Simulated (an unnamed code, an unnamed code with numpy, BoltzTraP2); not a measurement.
## Be2C: hole mobility, acoustic against temperature, fitted and tested on a withheld row

The database entry behind the starting cell differs from later determinations by our own check (0.1 to 0.3 % short, probably kX units), so it need not match the best structure at ambient conditions.

System: Be2C, 2 Be and 1 C in the cell, space group Fm-3m. Cell as run: a = 3.062, b = 3.062, c = 3.062 Å, angles 60.0, 60.0, 60.0°, 3 atoms. From the study “What limits the mobility in Be2C”.

Method: DFT LDA, scalar-relativistic, plane waves, PAW (unnamed code). Settings shared by all rows: cutoff 420 eV. The relaxation-time mobilities include in-scattering, computed again from the inputs after a first pass without it. The continuum model cannot tell whether a carrier traps itself on a few atoms, as holes do in many halides and oxides. Two models stand side by side: the polaron model dresses the carrier and counts polar modes alone, while the relaxation-time model keeps the bare mass and adds acoustic and impurity scattering, so their mobilities need not agree. Hellwarth's formula also reads low where kT is well under the phonon energy, by about 3kT/2ħω. These are closed-form models on parabolic, isotropic bands, good for trends.

Models at n = N_ionised = 1e16 cm^-3; no intervalley or optical deformation scattering.

The table, with one value held back:

```csv
temperature (K),"hole mobility, acoustic (cm²/Vs)"
100,38200
150,20800
200,13500
300,7350
400,?
500,3410
700,2060
```

**Question.** What hole mobility, acoustic should the row at temperature = 400 K hold? Fit a suitable law to the other rows.

**Law.** Phonon-limited mobilities often follow a power of the temperature over a limited range, a straight line of ln μ against ln T. Only rows from 200 K up are used. In symbols, ln μ = c0 + c1 ln T, with hole mobility, acoustic in cm²/Vs.

**Fit.** Least squares on 4 rows: the means are 5.94195 for ln T and 8.54448 for ln μ; the sums about the means are Sxx = 0.916402 and Sxy = -1.37551. So c1 = Sxy/Sxx = -1.501 and c0 = 8.54448 − c1 × 5.94195 = 17.463.

```csv
temperature (K),ln T,ln μ,computed,fit,computed − fit
200,5.2983,9.5104,13500,13497.4,2.6
300,5.7038,8.9025,7350,7343.7,6.3
500,6.2146,8.1345,3410,3411.4,-1.4
700,6.5511,7.6305,2060,2058.6,1.4
```

The exponent is c1 = -1.5, so μ goes as T^-1.5 over this range. This recovers the T^(−3/2) law that the deformation-potential formula has built in.

**Prediction.** At temperature = 400 K, ln T = 5.9915, the fit gives ln μ = 8.4698, so the law predicts 4768.4 cm²/Vs. The computed value is 4770 cm²/Vs, 1.6 above the prediction (under 0.1 % of it). The row lies between fitted rows, so this is an interpolation.

Wall times in the study that this comes from, which may hold more runs than are used here (LDA, Be2C, 3 atoms), all on 2 threads of Arm Neoverse V2, shared host:

| program | run | k-mesh | cutoff | dense mesh | runs | wall time |
| --- | --- | --- | --- | --- | --- | --- |
| unnamed code | SCF | 8×8×8 | 420 eV | – | 3 | 0.32 to 1.3 s each |
| unnamed code | SCF | 12×12×12 | 420 eV | – | 1 | 0.64 s |
| unnamed code | SCF, dense-mesh levels and bands, from a saved state | 12×12×12 | 420 eV | 22×22×22 | 1 | 2 s |
| unnamed code | SCF and states at listed k-points, from a saved state | 12×12×12 | 420 eV | – | 1 | 0.99 s |
| BoltzTraP2 | BoltzTraP2 interpolation and integration | – | – | 22×22×22 | 1 | 7 s |
| unnamed code | SCF and states at listed k-points | 8×8×8 | 420 eV | – | 4 | 0.47 to 0.66 s each |
| unnamed code | relaxation of atoms and states at listed k-points | 8×8×8 | 420 eV | – | 2 | 1.6 to 1.7 s each |
| unnamed code | DFPT phonons | 12×12×12 | 420 eV | – | 1 | 17 s |

[Launcher and loader lines and one remark on files are left out of these logs.]

[Logs are printed without paths, hosts, clocks, repeated set-up lines and the standing remarks that a program may print on its own settings, such as how far it seeks lower states.]

[Hosts, paths, dates, database ids (printed as entryN), source tags and the programs' standing remarks are cut or masked in the printed files.]
